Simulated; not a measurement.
## Zr_Y (+1) in a 36-atom cell of YOF (R-3m)

How does the lattice of YOF (R-3m) respond to Zr_Y at charge +1, and which states lie at the filling edge? The model is a cell of 36 host atoms with 1 Y taken out and 1 Zr put in.

Method: plane-wave PAW DFT, PBEsol and LDA; relaxation and single points of a defect supercell at fixed charge in a uniform background.

## 1. Starting point

The cell holds 36 atoms: 11 Y, 12 O, 12 F and 1 Zr. Cell: a = 7.548 Å, b = 11.323 Å, c = 6.641 Å, α = 73.5°, β = 73.5°, γ = 60.0°. It derives from YOF (space group R-3m). Nearest the centre at fractional (0.629, 0.420, 0.224): Zr25 at 0.00 Å, O28 at 2.25 Å, O10 at 2.25 Å, O22 at 2.25 Å, O27 at 2.25 Å, F11 at 2.42 Å, F23 at 2.42 Å, F5 at 2.42 Å. The cell carries charge +1.

Structure file:

```xyz
36
Lattice="-3.7742 6.5371 0.0000 -11.3226 0.0000 0.0000 -1.8871 1.0895 6.2730" Properties=species:S:1:pos:R:3 pbc="T T T"
Y    -1.8871    1.0895    1.4039
Y    -5.6613    3.2685    4.8691
O    -3.7742    2.1790    5.4236
O    -3.7742    2.1790    0.8494
F    -5.6613    3.2685    2.4492
F    -1.8871    1.0895    3.8238
Y    -5.6613    1.0895    1.4039
Y    -9.4355    3.2685    4.8691
O    -7.5484    2.1790    5.4236
O    -7.5484    2.1790    0.8494
F    -9.4355    3.2685    2.4492
F    -5.6613    1.0895    3.8238
Y    -9.4355    1.0895    1.4039
Y   -13.2096    3.2685    4.8691
O   -11.3226    2.1790    5.4236
O   -11.3226    2.1790    0.8494
F   -13.2096    3.2685    2.4492
F    -9.4355    1.0895    3.8238
Y    -3.7742    4.3581    1.4039
Y    -7.5484    6.5371    4.8691
O    -5.6613    5.4476    5.4236
O    -5.6613    5.4476    0.8494
F    -7.5484    6.5371    2.4492
F    -3.7742    4.3581    3.8238
Zr   -7.5484    4.3581    1.4039
Y   -11.3226    6.5371    4.8691
O    -9.4355    5.4476    5.4236
O    -9.4355    5.4476    0.8494
F   -11.3226    6.5371    2.4492
F    -7.5484    4.3581    3.8238
Y   -11.3226    4.3581    1.4039
Y   -15.0967    6.5371    4.8691
O   -13.2096    5.4476    5.4236
O   -13.2096    5.4476    0.8494
F   -15.0967    6.5371    2.4492
F   -11.3226    4.3581    3.8238
```

Known beforehand: the electronic dielectric constant, (3.57, 3.57, 3.31), and the static one, (13.25, 13.25, 12.58), computed on the host (DFPT, PBEsol).

The cell's shortest repeat is 6.6 Å.

## 2. Relaxation, PBEsol

Each atom starts 0.05 Å or so off its site in a random direction. Forces are taken at one point at (¼, ¼, ¼). The cell holds 1 electron fewer than the neutral one, with a uniform background that keeps it neutral on the whole.

File qp1.relax/input.yaml:

```yaml
crystal:
  lattice:
    - [-3.7741852, 6.53708052, 0.0]
    - [-11.32255559, 0.0, 0.0]
    - [-1.8870926, 1.08951342, 6.27299346]
  atoms:
    - { symbol: "Y", position: [0.12936744, 0.08624496, 0.22379538] }
    - { symbol: "Y", position: [0.37063256, 0.24708838, 0.77620462] }
    - { symbol: O, position: [0.1892345, 0.12615633, 0.86459301] }
    - { symbol: O, position: [0.3107655, 0.207177, 0.13540699] }
    - { symbol: F, position: [0.43492758, 0.28995172, 0.3904345] }
    - { symbol: F, position: [0.06507242, 0.04338161, 0.6095655] }
    - { symbol: "Y", position: [0.12936744, 0.41957829, 0.22379538] }
    - { symbol: "Y", position: [0.37063256, 0.58042171, 0.77620462] }
    - { symbol: O, position: [0.1892345, 0.45948967, 0.86459301] }
    - { symbol: O, position: [0.3107655, 0.54051033, 0.13540699] }
    - { symbol: F, position: [0.43492758, 0.62328506, 0.3904345] }
    - { symbol: F, position: [0.06507242, 0.37671494, 0.6095655] }
    - { symbol: "Y", position: [0.12936744, 0.75291162, 0.22379538] }
    - { symbol: "Y", position: [0.37063256, 0.91375504, 0.77620462] }
    - { symbol: O, position: [0.1892345, 0.792823, 0.86459301] }
    - { symbol: O, position: [0.3107655, 0.87384367, 0.13540699] }
    - { symbol: F, position: [0.43492758, 0.95661839, 0.3904345] }
    - { symbol: F, position: [0.06507242, 0.71004828, 0.6095655] }
    - { symbol: "Y", position: [0.62936744, 0.08624496, 0.22379538] }
    - { symbol: "Y", position: [0.87063256, 0.24708838, 0.77620462] }
    - { symbol: O, position: [0.6892345, 0.12615633, 0.86459301] }
    - { symbol: O, position: [0.8107655, 0.207177, 0.13540699] }
    - { symbol: F, position: [0.93492758, 0.28995172, 0.3904345] }
    - { symbol: F, position: [0.56507242, 0.04338161, 0.6095655] }
    - { symbol: Zr, position: [0.62936744, 0.41957829, 0.22379538] }
    - { symbol: "Y", position: [0.87063256, 0.58042171, 0.77620462] }
    - { symbol: O, position: [0.6892345, 0.45948967, 0.86459301] }
    - { symbol: O, position: [0.8107655, 0.54051033, 0.13540699] }
    - { symbol: F, position: [0.93492758, 0.62328506, 0.3904345] }
    - { symbol: F, position: [0.56507242, 0.37671494, 0.6095655] }
    - { symbol: "Y", position: [0.62936744, 0.75291162, 0.22379538] }
    - { symbol: "Y", position: [0.87063256, 0.91375504, 0.77620462] }
    - { symbol: O, position: [0.6892345, 0.792823, 0.86459301] }
    - { symbol: O, position: [0.8107655, 0.87384367, 0.13540699] }
    - { symbol: F, position: [0.93492758, 0.95661839, 0.3904345] }
    - { symbol: F, position: [0.56507242, 0.71004828, 0.6095655] }
  host:
    repeats: [2, 3, 1]
    atoms:
      - { symbol: "Y", position: [0.25873487, 0.25873487, 0.22379538] }
      - { symbol: "Y", position: [0.74126513, 0.74126513, 0.77620462] }
      - { symbol: O, position: [0.378469, 0.378469, 0.86459301] }
      - { symbol: O, position: [0.621531, 0.621531, 0.13540699] }
      - { symbol: F, position: [0.86985517, 0.86985517, 0.3904345] }
      - { symbol: F, position: [0.13014483, 0.13014483, 0.6095655] }
total_charge: 1
basis:
  ecutwfc: 420
  xc_grid: 2
hamiltonian:
  xc: pbesol
kpoints:
  mp_grid: { grid: [1, 1, 1], shift: [0.25, 0.25, 0.25] }
scf:
  occupations: { method: fixed }
  max_iter: 100
output:
  forces: true
  charged_corrections:
    epsilon: [3.57, 3.57, 3.31]
    static_epsilon: [13.25, 13.25, 12.58]
    defect_position: [0.629214, 0.419476, 0.224714]
relax:
  f_tol: 0.02
  max_steps: 80
  random_displacement: { amplitude: 0.05, seed: 9599 }
checkpoint:
  write: "../qp1.relax.run"
  compress: false
  write_wavefunctions: true
  write_every: 100000
```

Started as:

```console
$ dft run input.yaml --threads 2 --pin off --max-ram 3768MiB --backend cpu --events-out ev --progress --plain --runs-dir out
```

Numbers of over 12 decimals in the logs are rounded to 6 here.

Log:

```text
[... repeated set-up lines and file paths are left out, and long positions are rounded to six places ...]
Engine: dft, aarch64-unknown-linux-gnu
Pseudopotentials: kind: paw
Pseudopotential: Y, paw, valence charge 11, recommended cutoff 420 eV (normal), Y.paw
Pseudopotential: O, paw, valence charge 6, recommended cutoff 420 eV (normal), O.paw
Pseudopotential: F, paw, valence charge 7, recommended cutoff 420 eV (normal), F.paw
Pseudopotential: Zr, paw, valence charge 12, recommended cutoff 420 eV (normal), Zr.paw
Functional definition: PBEsol
  exchange = pbesol_x
  correlation = pbesol_c
Crystal: 36 atoms, lattice volume = 464.305 Å³
Basis set: ecut = 420 eV, 9063 PW (Γ), exchange–correlation on 108×160×90 points (8 copies of the dense FFT grid, shifted against one another)
Bands: 180, of which v1, the nominal top of the filled ones, is band 144 counted from 1 (143 counted from 0)
Symmetry: 1 space group operations
k-points: 1
Non-local potential: Y, projectors of the file, l = 0: 3, l = 1: 2, l = 2: 2, l = 3: 1
Non-local potential: O, projectors of the file, l = 0: 2, l = 1: 2, l = 2: 1
Non-local potential: F, projectors of the file, l = 0: 2, l = 1: 2, l = 2: 1
Non-local potential: Zr, projectors of the file, l = 0: 3, l = 1: 2, l = 2: 2, l = 3: 2
PAW form: soft (Blöchl's): semilocal exchange-correlation on the pseudo side does not see the compensation charge
PAW frozen core: Y, regenerated for the run's functional, and the local potential with it (the file was generated under x = pbe(κ = 0.804, μ = 0.219515), c = pbe(β = 0.066725))
PAW frozen core: O, regenerated for the run's functional, and the local potential with it (the file was generated under x = pbe(κ = 0.804, μ = 0.219515), c = pbe(β = 0.066725))
PAW frozen core: F, regenerated for the run's functional, and the local potential with it (the file was generated under x = pbe(κ = 0.804, μ = 0.219515), c = pbe(β = 0.066725))
PAW frozen core: Zr, regenerated for the run's functional, and the local potential with it (the file was generated under x = pbe(κ = 0.804, μ = 0.219515), c = pbe(β = 0.066725))
PAW one-centre angular grid: Y, 590 points (default); XC on 64 Gauss nodes
PAW one-centre angular grid: O, 110 points (default); XC on 64 Gauss nodes
PAW one-centre angular grid: F, 110 points (default); XC on 64 Gauss nodes
PAW one-centre angular grid: Zr, 590 points (default); XC on 64 Gauss nodes
Initial density: superposition of atomic densities (neutral atoms scaled as one to the charged cell's electrons: chi_scale 0, normalization atom), corrected by the library's trained network
Initial wavefunctions: pseudopotential atomic-orbital guess
Functional: x = pbesol(κ = 0.804, μ = 0.123457), c = pbesol(β = 0.046)
SCF iter   1: F=—  HF=-62296.637066 eV  |F-HF|=—  |Δ(HF+E_count)|=         —  Δρ=1.01e-2  dr2=4.41e-1  ethr=1.77e-3  ⟨swp⟩=4.0  Hψ=562  notcnv=0  defer=34
preconditioner: auto → Resta (q_TF=auto, 2.520 Å⁻¹)  ε∞=3.8  [insulator: Δε(μ)=3.567 eV  Ē_g=16.814 eV  n_scr=122 (ndim 8)  ℏωp=28.0 eV  f_vac=0.050  ε∞_Penn≈3.8]
SCF iter   2: F=—  HF=-62296.538245 eV  |F-HF|=—  |Δ(HF+E_count)|=   9.88e-2  Δρ=3.41e-3  dr2=4.15e-2  ethr=1.53e-4  ⟨swp⟩=2.0  Hψ=278  notcnv=0  defer=34
SCF iter   3: F=—  HF=-62296.530744 eV  |F-HF|=—  |Δ(HF+E_count)|=   7.50e-3  Δρ=1.17e-3  dr2=6.71e-3  ethr=1.44e-5  ⟨swp⟩=3.0  Hψ=236  notcnv=0  defer=34
SCF iter   4: F=—  HF=-62296.530174 eV  |F-HF|=—  |Δ(HF+E_count)|=   5.71e-4  Δρ=5.63e-4  dr2=1.22e-3  ethr=2.33e-6  ⟨swp⟩=2.0  Hψ=325  notcnv=0  defer=34
SCF iter   5: F=—  HF=-62296.530081 eV  |F-HF|=—  |Δ(HF+E_count)|=   9.29e-5  Δρ=1.62e-4  dr2=1.33e-4  ethr=4.23e-7  ⟨swp⟩=2.0  Hψ=226  notcnv=0  defer=34
SCF iter   6: F=—  HF=-62296.530102 eV  |F-HF|=—  |Δ(HF+E_count)|=   2.12e-5  Δρ=7.40e-5  dr2=2.47e-5  ethr=4.60e-8  ⟨swp⟩=2.0  Hψ=232  notcnv=0  defer=34
SCF iter   7: F=-62296.530108 eV  HF=-62296.530107 eV  |F-HF|=1.39e-6  |Δ(HF+E_count)|=   5.10e-6  Δρ=3.52e-5  dr2=5.73e-6  ethr=3.47e-9  ⟨swp⟩=4.0  Hψ=553  notcnv=0
SCF 1 converged in 7 iterations: F = -62296.530108 eV  dr2 = 5.73e-6
  greatest PAW one-centre occupation: 0.996 electrons in one spin orbital (limit 2), on the Zr atom at site 24 (counted from 0), in its partial waves of l = 0
relax step   1: F+E_penalty+E_count = -62296.53010833 eV  Δ(F+E_penalty+E_count) = +0.000e0 eV  max|allowed force component| = 2.180e0 eV/Å  Δτ_max = 0.0000 Å  (7 SCF iters, dr2 threshold 1.00e-5 eV, accepted)
[... the SCF cycles and remarks between the steps are left out from here to the last step ...]
relax step   2: F+E_penalty+E_count = -62297.45623029 eV  Δ(F+E_penalty+E_count) = -9.261e-1 eV  max|allowed force component| = 9.311e-1 eV/Å  Δτ_max = 0.1961 Å  (7 SCF iters, dr2 threshold 1.00e-4 eV, accepted)
relax step   3: F+E_penalty+E_count = -62297.72204643 eV  Δ(F+E_penalty+E_count) = -2.658e-1 eV  max|allowed force component| = 3.376e-1 eV/Å  Δτ_max = 0.1152 Å  (6 SCF iters, dr2 threshold 5.42e-5 eV, accepted)
relax step   4: F+E_penalty+E_count = -62297.74010666 eV  Δ(F+E_penalty+E_count) = -1.806e-2 eV  max|allowed force component| = 8.962e-2 eV/Å  Δτ_max = 0.0235 Å  (5 SCF iters, dr2 threshold 1.50e-5 eV, accepted)
relax step   5: F+E_penalty+E_count = -62297.74448517 eV  Δ(F+E_penalty+E_count) = -4.379e-3 eV  max|allowed force component| = 6.464e-2 eV/Å  Δτ_max = 0.0184 Å  (6 SCF iters, dr2 threshold 5.66e-7 eV, accepted)
relax step   6: F+E_penalty+E_count = -62297.74614004 eV  Δ(F+E_penalty+E_count) = -1.655e-3 eV  max|allowed force component| = 4.434e-2 eV/Å  Δτ_max = 0.0144 Å  (7 SCF iters, accepted)
relax step   7: F+E_penalty+E_count = -62297.74738314 eV  Δ(F+E_penalty+E_count) = -1.243e-3 eV  max|allowed force component| = 2.265e-2 eV/Å  Δτ_max = 0.0234 Å  (6 SCF iters, dr2 threshold 9.25e-7 eV, accepted)
SCF iter   1: F=—  HF=-62297.747578 eV  |F-HF|=—  |Δ(HF+E_count)|=         —  Δρ=4.60e-4  dr2=5.03e-4  ethr=1.98e-6  ⟨swp⟩=4.0  Hψ=371  notcnv=0  defer=34
SCF iter   2: F=—  HF=-62297.747445 eV  |F-HF|=—  |Δ(HF+E_count)|=   1.33e-4  Δρ=2.17e-4  dr2=1.03e-4  ethr=1.75e-7  ⟨swp⟩=2.0  Hψ=228  notcnv=0  defer=30
SCF iter   3: F=—  HF=-62297.747404 eV  |F-HF|=—  |Δ(HF+E_count)|=   4.12e-5  Δρ=7.60e-5  dr2=2.02e-5  ethr=3.57e-8  ⟨swp⟩=2.0  Hψ=282  notcnv=0  defer=30
SCF iter   4: F=—  HF=-62297.747528 eV  |F-HF|=—  |Δ(HF+E_count)|=   1.24e-4  Δρ=2.14e-5  dr2=9.41e-7  ethr=7.00e-9  ⟨swp⟩=2.0  Hψ=282  notcnv=0  defer=30
SCF iter   5: F=—  HF=-62297.747528 eV  |F-HF|=—  |Δ(HF+E_count)|=   2.68e-7  Δρ=7.79e-6  dr2=2.11e-7  ethr=3.27e-10  ⟨swp⟩=2.0  Hψ=294  notcnv=0  defer=30
SCF iter   6: F=-62297.747528 eV  HF=-62297.747528 eV  |F-HF|=1.61e-9  |Δ(HF+E_count)|=   2.77e-8  Δρ=2.45e-6  dr2=2.28e-8  ethr=3.47e-11  ⟨swp⟩=4.0  Hψ=544  notcnv=0
SCF 8 converged in 6 iterations: F = -62297.747528 eV  dr2 = 2.28e-8
relax step   8: F+E_penalty+E_count = -62297.74752809 eV  Δ(F+E_penalty+E_count) = -1.450e-4 eV  max|allowed force component| = 4.605e-3 eV/Å  Δτ_max = 0.0086 Å  (6 SCF iters, accepted)
NSCF: frozen V_eff on 1 k-points
the band table was solved once a step of the walk had ended and its energy, with any forces and stress, was formed, with the checks that follow a solve (825 applications of the Hamiltonian). They found nothing against the state; [...]
SCF converged after 6 iterations
Free energy (F): -62297.747528 eV
Harris-Foulkes:  -62297.747528 eV  (|F-HF|=1.61e-9)
Internal energy: -62297.747528 eV  (E = F + TS)
E sigma→0 (E₀):  -62297.747528 eV
Fermi energy:    8.224286 eV
--- Per-component energies (eV) ---
  E_band       = -1254.239956
  E_kinetic    = 8274.086941
  E_local      = -16429.570407  (includes V_loc(G=0)·N_el)
  E_nonlocal   = 2100.993762
  E_hartree    = 5715.895652
  E_xc         = -3886.275836
  E_vxc        = -4734.760561  (∫ρ·V_xc dr)
  E_paw        = -37557.177921  (= ΣΔE_a)
  E_vpaw       = -1896.836166  (= ΣTr[D̂ρ^β])
  E_aug_tail   = 0.053967  (compensation charges beyond the density's cutoff)
  E_ewald      = -20518.488673
  E_core_change = 2.734987  (= ΣΔE_core)
  E_smearing   = -0.000000  (= −TS)
  E_closure    = -0.000000  (closes the sum)
  E_deformation_potential = 18.570605  (in the stress; not in F)
  Σ components = -62297.747528   (vs F -62297.747528, Δ=0.00e0)
--- Forces (eV/Å), atoms counted from 1 ---
  atom   1  Y     -0.00015909     0.00201853     0.00075486
  atom   2  Y      0.00038574    -0.00088265    -0.00070788
  atom   3  O     -0.00109240     0.00059503    -0.00008352
  atom   4  O      0.00233004    -0.00070163     0.00034964
  atom   5  F     -0.00080734     0.00053041     0.00125175
  atom   6  F      0.00077897    -0.00041270     0.00079106
  atom   7  Y      0.00070353     0.00131869     0.00147565
  atom   8  Y      0.00131845     0.00302060     0.00002259
  atom   9  O     -0.00240003     0.00180802    -0.00006870
  atom  10  O      0.00181825    -0.00105828    -0.00131996
  atom  11  F      0.00035701     0.00094005     0.00068734
  atom  12  F      0.00013498    -0.00013443    -0.00051854
  atom  13  Y     -0.00162001    -0.00063838     0.00091645
  atom  14  Y     -0.00035395     0.00077059     0.00008212
  atom  15  O      0.00018607     0.00101831    -0.00048355
  atom  16  O      0.00025300    -0.00133116    -0.00033980
  atom  17  F     -0.00044180     0.00068740    -0.00053176
  atom  18  F      0.00033752    -0.00085973     0.00101911
  atom  19  Y      0.00197677    -0.00058399     0.00138629
  atom  20  Y     -0.00096604    -0.00235791    -0.00070902
  atom  21  O     -0.00113079     0.00181860     0.00004296
  atom  22  O      0.00132911    -0.00101347    -0.00104422
  atom  23  F     -0.00063050    -0.00116991    -0.00069425
  atom  24  F      0.00050166     0.00036764    -0.00013048
  atom  25  Zr    -0.00192457     0.00190367     0.00149644
  atom  26  Y      0.00001932    -0.00214300    -0.00113824
  atom  27  O     -0.00136980     0.00072471     0.00460571
  atom  28  O      0.00187093    -0.00067762    -0.00186007
  atom  29  F      0.00004577    -0.00068745     0.00013379
  atom  30  F      0.00011849    -0.00236347    -0.00187954
  atom  31  Y     -0.00313924    -0.00058324    -0.00052739
  atom  32  Y      0.00104366    -0.00089648    -0.00051279
  atom  33  O     -0.00139383     0.00198791    -0.00001573
  atom  34  O      0.00112375    -0.00105369     0.00005889
  atom  35  F      0.00022268     0.00007181    -0.00096556
  atom  36  F      0.00056159    -0.00003490    -0.00150993
  max |Σ_I F_I| component: 3.37e-5 eV/Å
--- Charged-cell corrections in eV (Makov–Payne, q = +1.000 e, ε = [13.250, 13.250, 12.580]) ---
  F (periodic)     = -62297.747528  (uncorrected; the corrections below are reported, never added to it)
  E_corr1          = +0.195593  (monopole, q²α_M/2ε̄L, of the cell on which ε is isotropic)
  F Makov-Payne    = -62297.551935  (F + E_corr1; no measured alignment; for a localised charge, not one spread in a band: unchecked)
  no potential alignment in this run, which stands beside a crystal: run the host's input off dft write-host-input, and read the two finished runs by dft place-levels (neither reads a slab, a wire or a sheet, whose cell leaves a vacuum)
--- Band table (eV) ---
  k-point 0: bands = ["-38.9910", "-31.2036", "-31.1777", "-31.1421", [... 172 left out ...] "16.2408", "16.3511", "16.4926", "16.5682"]
--- Relaxed structure (8 steps of the walk, 8 accepted, 0 SCFs on fresh bases) ---
  F+E_penalty+E_count = -62297.74752809 eV   max|allowed force component| = 4.605e-3 eV/Å
  atoms:
    - { symbol: Y, position: [0.130375, 0.086506, 0.225911] }
    - { symbol: Y, position: [0.371708, 0.247075, 0.776844] }
    - { symbol: O, position: [0.185029, 0.126536, 0.868110] }
    - { symbol: O, position: [0.311663, 0.206740, 0.136121] }
    - { symbol: F, position: [0.435037, 0.291656, 0.389704] }
    - { symbol: F, position: [0.066286, 0.041838, 0.611540] }
    - { symbol: Y, position: [0.133469, 0.415132, 0.227304] }
    - { symbol: Y, position: [0.371148, 0.580941, 0.768738] }
    - { symbol: O, position: [0.187449, 0.462203, 0.870588] }
    - { symbol: O, position: [0.334714, 0.531721, 0.139239] }
    - { symbol: F, position: [0.438127, 0.620824, 0.388128] }
    - { symbol: F, position: [0.064457, 0.377602, 0.612495] }
    - { symbol: Y, position: [0.130776, 0.753711, 0.223698] }
    - { symbol: Y, position: [0.371303, 0.913015, 0.777954] }
    - { symbol: O, position: [0.191542, 0.788596, 0.865984] }
    - { symbol: O, position: [0.311386, 0.873943, 0.136262] }
    - { symbol: F, position: [0.435668, 0.956476, 0.390781] }
    - { symbol: F, position: [0.064263, 0.710081, 0.604660] }
    - { symbol: Y, position: [0.628220, 0.086115, 0.227166] }
    - { symbol: Y, position: [0.872930, 0.246010, 0.770286] }
    - { symbol: O, position: [0.690801, 0.127586, 0.868810] }
    - { symbol: O, position: [0.798607, 0.222820, 0.141162] }
    - { symbol: F, position: [0.934574, 0.291192, 0.390641] }
    - { symbol: F, position: [0.564555, 0.043060, 0.615100] }
    - { symbol: Zr, position: [0.632842, 0.421875, 0.202432] }
    - { symbol: Y, position: [0.873214, 0.581068, 0.772356] }
    - { symbol: O, position: [0.687805, 0.458068, 0.870541] }
    - { symbol: O, position: [0.800476, 0.530761, 0.138329] }
    - { symbol: F, position: [0.941550, 0.619301, 0.377335] }
    - { symbol: F, position: [0.567814, 0.378213, 0.597328] }
    - { symbol: Y, position: [0.628097, 0.753343, 0.224952] }
    - { symbol: Y, position: [0.870511, 0.913745, 0.778858] }
    - { symbol: O, position: [0.692637, 0.788818, 0.868216] }
    - { symbol: O, position: [0.811032, 0.874189, 0.136516] }
    - { symbol: F, position: [0.933091, 0.961510, 0.384727] }
    - { symbol: F, position: [0.571446, 0.706396, 0.608405] }
```

The job ended after 50 s (2 threads of Arm Neoverse V2, shared host; peak memory 0.83 GiB; 97 s of CPU time).

(Part 1 of 3 ends here.)

[Logs are printed without paths, hosts, clocks, repeated set-up lines and the standing remarks that a program may print on its own settings, such as how far it seeks lower states.]

[Hosts, paths, dates, database ids (printed as entryN), source tags and the programs' standing remarks are cut or masked in the printed files.]

[A defect's name tells the site on which it was built; relaxed atoms can leave that site.]

[For some hosts the program warned that the k-mesh of the response run may be too coarse for force constants and the static dielectric constant; such warnings are not shown here.]
